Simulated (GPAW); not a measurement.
**MnAu: cost and accuracy of the plane-wave cutoff**

Wanted: the cheapest choice of the plane-wave cutoff that holds the magnetic results of MnAu.

Main program and level: GPAW 26.7.0; PBE; plane waves with GPAW's PAW setups, scalar-relativistic.

Most raw output is cut from this account.

### Step 1. The starting structure

It takes space group Pm-3m (No. 221, cubic). The conventional cell has a = 3.208 Å, b = 3.208 Å, c = 3.208 Å, α = 90.00°, β = 90.00°, γ = 90.00°. Nearest to Mn lie 8 Au at 2.78 Å. Nearest to Au lie 8 Mn at 2.78 Å. Farther neighbours are not listed.

The cell comes from a database of computed structures and need not be the stable phase.

### Step 2. Rung 1 (250 eV), start ferro +

The ladder starts at a low cutoff and climbs, to see from where on the results stand still.

order1.py

```python
import json
import numpy as np
from ase import Atoms
from ase.parallel import paropen, parprint
from gpaw import GPAW

atoms = Atoms(['Mn', 'Au'],
    cell=[[3.20775807, 0.0, 0.0],
         [0.0, 3.20775807, 0.0],
         [0.0, 0.0, 3.20775807]],
    scaled_positions=[[0.5, 0.5, 0.5],
         [0.0, 0.0, 0.0]],
    pbc=True,
    magmoms=[3.5, 0.0])
atoms.calc = GPAW(mode={'name': 'pw', 'ecut': 250},
    xc='PBE',
    kpts={'size': (8, 8, 8), 'gamma': True},
    occupations={'name': 'fermi-dirac', 'width': 0.1},
    convergence={'density': 1e-05, 'energy': 1e-05},
    maxiter=200,
    symmetry={'tolerance': 1e-4},
    txt='order1.txt')
e = atoms.get_potential_energy(force_consistent=True)
res = {'free_energy': e, 'energy_sigma0': atoms.get_potential_energy(), 'fermi_energy': atoms.calc.get_fermi_level()}
res['moments'] = atoms.get_magnetic_moments().tolist()
res['total'] = atoms.get_magnetic_moment()
parprint('site moments (muB):', np.round(res['moments'], 3))
parprint(f"total moment: {res['total']:.3f} muB")
parprint(f'free energy: {e:.6f} eV')
atoms.calc.write('order1.gpw')
with paropen('results.json', 'w') as f:
    json.dump(res, f)
```

The run is started by

```sh
$ OMP_NUM_THREADS=1 mpirun -n 2 gpaw python order1.py > order1.log
```

Run time: 9 s. Hardware: 2 MPI ranks of Arm Neoverse V2, shared host; peak memory 0.32 GiB; 17 s of CPU time.

Numbers from this step:

| Item | Value |
| --- | --- |
| magnetization | 4.031 μB |
| final state | ferromagnetic |
| largest moment | 3.756 μB |

After 13 cycles the largest moment stands at 3.76 μB.

### Step 3. Rung 1 (250 eV), start antiferro q=(1/2,1/2,1/2) +-

The second start gives the energy difference between the two end states, the quantity that is followed up the ladder. Its q is in fractions of the reciprocal vectors of the first run's cell.

order2.py

```python
import json
import numpy as np
from ase import Atoms
from ase.parallel import paropen, parprint
from gpaw import GPAW

atoms = Atoms(['Mn', 'Mn', 'Au', 'Au'],
    cell=[[6.41551614, 0.0, 0.0],
         [3.20775807, 3.20775807, 0.0],
         [3.20775807, 0.0, 3.20775807]],
    scaled_positions=[[0.75, 0.5, 0.5],
         [0.25, 0.5, 0.5],
         [0.0, 0.0, 0.0],
         [0.5, 0.0, 0.0]],
    pbc=True,
    magmoms=[3.5, -3.5, 0.0, 0.0])
atoms.calc = GPAW(mode={'name': 'pw', 'ecut': 250},
    xc='PBE',
    kpts={'size': (4, 8, 8), 'gamma': True},
    occupations={'name': 'fermi-dirac', 'width': 0.1},
    convergence={'density': 1e-05, 'energy': 1e-05},
    maxiter=200,
    symmetry={'tolerance': 1e-4},
    txt='order2.txt')
e = atoms.get_potential_energy(force_consistent=True)
res = {'free_energy': e, 'energy_sigma0': atoms.get_potential_energy(), 'fermi_energy': atoms.calc.get_fermi_level()}
res['moments'] = atoms.get_magnetic_moments().tolist()
res['total'] = atoms.get_magnetic_moment()
parprint('site moments (muB):', np.round(res['moments'], 3))
parprint(f"total moment: {res['total']:.3f} muB")
parprint(f'free energy: {e:.6f} eV')
atoms.calc.write('order2.gpw')
with paropen('results.json', 'w') as f:
    json.dump(res, f)
```

The run is started by

```sh
$ OMP_NUM_THREADS=1 mpirun -n 2 gpaw python order2.py > order2.log
```

Elapsed: 41 s, on 2 MPI ranks; peak memory 0.43 GiB; 83 s of CPU time.

Spin moment in the augmentation sphere by atom:

```csv
atom,spin moment in the augmentation sphere (μB)
Mn1,3.78
Mn2,-3.78
Au3,0.00
Au4,0.00
```

This step gave:

```yaml
magnetization: 0 μB
final_state: antiferromagnetic
```

This start lies -92.0 meV a seeded atom from the first; its largest moment is 3.78 μB.

### Step 4. Rung 2 (325 eV), start ferro +

order1.py is the script of step 2 with these lines changed:

```diff
@@ -14,3 +14,3 @@
     magmoms=[3.5, 0.0])
-atoms.calc = GPAW(mode={'name': 'pw', 'ecut': 250},
+atoms.calc = GPAW(mode={'name': 'pw', 'ecut': 325},
     xc='PBE',
```

The run is started by

```sh
$ OMP_NUM_THREADS=1 mpirun -n 2 gpaw python order1.py > order1.log
```

Run time: 9.7 s. Hardware: 2 MPI ranks; peak memory 0.33 GiB; 19 s of CPU time.

Numbers from this step:

```
magnetization  : 4.034 μB
final state    : ferromagnetic
largest moment : 3.760 μB
```

The largest moment is that of rung 1, at 1.1 times its CPU time.

### Step 5. Rung 2 (325 eV), start antiferro q=(1/2,1/2,1/2) +-

order2.py is the script of step 3 with these lines changed:

```diff
@@ -16,3 +16,3 @@
     magmoms=[3.5, -3.5, 0.0, 0.0])
-atoms.calc = GPAW(mode={'name': 'pw', 'ecut': 250},
+atoms.calc = GPAW(mode={'name': 'pw', 'ecut': 325},
     xc='PBE',
```

The run is started by

```sh
$ OMP_NUM_THREADS=1 mpirun -n 2 gpaw python order2.py > order2.log
```

The job ended after 72 s (2 MPI ranks; peak memory 0.49 GiB).

Read from the output:

- magnetization: 0 μB
- final state: antiferromagnetic
- largest moment: 3.784 μB

This start lies -90.7 meV a seeded atom from the first, a change of +1.2 meV since rung 1; its largest moment is 3.78 μB.

### Step 6. Rung 3 (400 eV), start ferro +

order1.py is the script of step 4 with these lines changed:

```diff
@@ -14,3 +14,3 @@
     magmoms=[3.5, 0.0])
-atoms.calc = GPAW(mode={'name': 'pw', 'ecut': 325},
+atoms.calc = GPAW(mode={'name': 'pw', 'ecut': 400},
     xc='PBE',
```

The run is started by

```sh
$ OMP_NUM_THREADS=1 mpirun -n 2 gpaw python order1.py > order1.log
```

The job ended after 11 s (2 MPI ranks; peak memory 0.34 GiB).

This step gave:

```
magnetization  : 4.037 μB
final state    : ferromagnetic
largest moment : 3.765 μB
```

The largest moment moves by +0.01 μB from rung 2, at 1.1 times its CPU time.

### Step 7. Rung 3 (400 eV), start antiferro q=(1/2,1/2,1/2) +-

order2.py is the script of step 5 with these lines changed:

```diff
@@ -16,3 +16,3 @@
     magmoms=[3.5, -3.5, 0.0, 0.0])
-atoms.calc = GPAW(mode={'name': 'pw', 'ecut': 325},
+atoms.calc = GPAW(mode={'name': 'pw', 'ecut': 400},
     xc='PBE',
```

The run is started by

```sh
$ OMP_NUM_THREADS=1 mpirun -n 2 gpaw python order2.py > order2.log
```

It took 82 s on 2 MPI ranks; peak memory 0.55 GiB.

This step gave:

```
magnetization  : 0 μB
final state    : antiferromagnetic
largest moment : 3.789 μB
```

This start lies -90.4 meV a seeded atom from the first, a change of +0.4 meV since rung 2; its largest moment is 3.79 μB.

### Step 8. Rung 4 (500 eV), start ferro +

order1.py is the script of step 6 with these lines changed:

```diff
@@ -14,3 +14,3 @@
     magmoms=[3.5, 0.0])
-atoms.calc = GPAW(mode={'name': 'pw', 'ecut': 400},
+atoms.calc = GPAW(mode={'name': 'pw', 'ecut': 500},
     xc='PBE',
```

The run is started by

```sh
$ OMP_NUM_THREADS=1 mpirun -n 2 gpaw python order1.py > order1.log
```

Run time: 17 s. Hardware: 2 MPI ranks; peak memory 0.36 GiB; 34 s of CPU time.

This step gave:

```
magnetization  : 4.037 μB
final state    : ferromagnetic
largest moment : 3.767 μB
```

The largest moment is that of rung 3, at 1.6 times its CPU time.

### Step 9. Rung 4 (500 eV), start antiferro q=(1/2,1/2,1/2) +-

order2.py is the script of step 7 with these lines changed:

```diff
@@ -16,3 +16,3 @@
     magmoms=[3.5, -3.5, 0.0, 0.0])
-atoms.calc = GPAW(mode={'name': 'pw', 'ecut': 400},
+atoms.calc = GPAW(mode={'name': 'pw', 'ecut': 500},
     xc='PBE',
```

The run is started by

```sh
$ OMP_NUM_THREADS=1 mpirun -n 2 gpaw python order2.py > order2.log
```

Elapsed: 2.3 min, on 2 MPI ranks; peak memory 0.68 GiB; 4.6 min of CPU time.

This step gave:

- magnetization: 0 μB
- final state: antiferromagnetic
- largest moment: 3.790 μB

This start lies -90.3 meV a seeded atom from the first, a change of +0.1 meV since rung 3; its largest moment is 3.79 μB.

### Step 10. Rung 5 (650 eV), start ferro +

order1.py is the script of step 8 with these lines changed:

```diff
@@ -14,3 +14,3 @@
     magmoms=[3.5, 0.0])
-atoms.calc = GPAW(mode={'name': 'pw', 'ecut': 500},
+atoms.calc = GPAW(mode={'name': 'pw', 'ecut': 650},
     xc='PBE',
```

The run is started by

```sh
$ OMP_NUM_THREADS=1 mpirun -n 2 gpaw python order1.py > order1.log
```

Run time: 17 s. Hardware: 2 MPI ranks; peak memory 0.39 GiB.

Read from the output:

```yaml
magnetization: 4.037 μB
final_state: ferromagnetic
largest_moment: 3.767 μB
```

The largest moment is that of rung 4, at 0.96 times its CPU time.

### Step 11. Rung 5 (650 eV), start antiferro q=(1/2,1/2,1/2) +-

order2.py is the script of step 9 with these lines changed:

```diff
@@ -16,3 +16,3 @@
     magmoms=[3.5, -3.5, 0.0, 0.0])
-atoms.calc = GPAW(mode={'name': 'pw', 'ecut': 500},
+atoms.calc = GPAW(mode={'name': 'pw', 'ecut': 650},
     xc='PBE',
```

The run is started by

```sh
$ OMP_NUM_THREADS=1 mpirun -n 2 gpaw python order2.py > order2.log
```

The job ended after 3 min (2 MPI ranks; peak memory 0.87 GiB).

Read from the output:

```yaml
magnetization: 0 μB
final_state: antiferromagnetic
largest_moment: 3.790 μB
```

This start lies -90.2 meV a seeded atom from the first, a change of +0.1 meV since rung 4; its largest moment is 3.79 μB.

### Step 12. Rung 6 (800 eV), start ferro +

order1.py is the script of step 10 with these lines changed:

```diff
@@ -14,3 +14,3 @@
     magmoms=[3.5, 0.0])
-atoms.calc = GPAW(mode={'name': 'pw', 'ecut': 650},
+atoms.calc = GPAW(mode={'name': 'pw', 'ecut': 800},
     xc='PBE',
```

The run is started by

```sh
$ OMP_NUM_THREADS=1 mpirun -n 2 gpaw python order1.py > order1.log
```

Wall time 27 s (2 MPI ranks); peak memory 0.41 GiB.

Read from the output:

| Property | Result |
| --- | --- |
| magnetization | 4.037 μB |
| final state | ferromagnetic |
| largest moment | 3.767 μB |

The largest moment is that of rung 5, at 1.6 times its CPU time.

### Step 13. Rung 6 (800 eV), start antiferro q=(1/2,1/2,1/2) +-

order2.py is the script of step 11 with these lines changed:

```diff
@@ -16,3 +16,3 @@
     magmoms=[3.5, -3.5, 0.0, 0.0])
-atoms.calc = GPAW(mode={'name': 'pw', 'ecut': 650},
+atoms.calc = GPAW(mode={'name': 'pw', 'ecut': 800},
     xc='PBE',
```

The run is started by

```sh
$ OMP_NUM_THREADS=1 mpirun -n 2 gpaw python order2.py > order2.log
```

Run time: 3.9 min. Hardware: 2 MPI ranks; peak memory 1 GiB.

Read from the output:

```yaml
magnetization: 0 μB
final_state: antiferromagnetic
largest_moment: 3.790 μB
```

This start lies -90.2 meV a seeded atom from the first, a change of +0.0 meV since rung 5; its largest moment is 3.79 μB.

### Step 14. Side by side

Ladder, by row:

```csv
rung,cutoff (eV),state from the first start,state from the second start,second less first (meV a seeded atom),"moment, first (μB)","moment, second (μB)",CPU time (s)
1,250,ferromagnetic,antiferromagnetic,-91.97,3.756,3.78,99.78
2,325,ferromagnetic,antiferromagnetic,-90.75,3.76,3.784,162.9
3,400,ferromagnetic,antiferromagnetic,-90.36,3.765,3.789,186.2
4,500,ferromagnetic,antiferromagnetic,-90.3,3.767,3.79,308.7
5,650,ferromagnetic,antiferromagnetic,-90.22,3.767,3.79,386.7
6,800,ferromagnetic,antiferromagnetic,-90.21,3.767,3.79,523.5
```

### Step 15. Summary of results

```yaml
range_of_the_moment_in_the_table_second_start: 3.78 to 3.79 μB
range_of_cpu_time: 100 s to 8.7 min
range_of_the_energy_difference: -92.0 to -90.2 meV a seeded atom
first_rung_from_which_all_stay_within_4p5_mev_of_the_last: 1
```

What this shows: From rung 1 on the result stays within 1.8 meV of the last rung, inside the margin of 4.5 meV set for it, at 19 % of the last rung's cost. The second start ends lower on every rung of the table; whether functional and cell give the true order is another question.

[Logs and program files are shortened in this print: banners, set-up blocks, solver, clock and traceback lines can be left out without a mark of their own.]

[Logs are printed without paths, hosts, clocks, repeated set-up lines and the standing remarks that a program may print on its own settings, such as how far it seeks lower states.]

[Hosts, paths, dates, database ids (printed as entryN), source tags and the programs' standing remarks are cut or masked in the printed files.]

[Where a cell is said to come from a database of computed structures, the database is the Materials Project.]
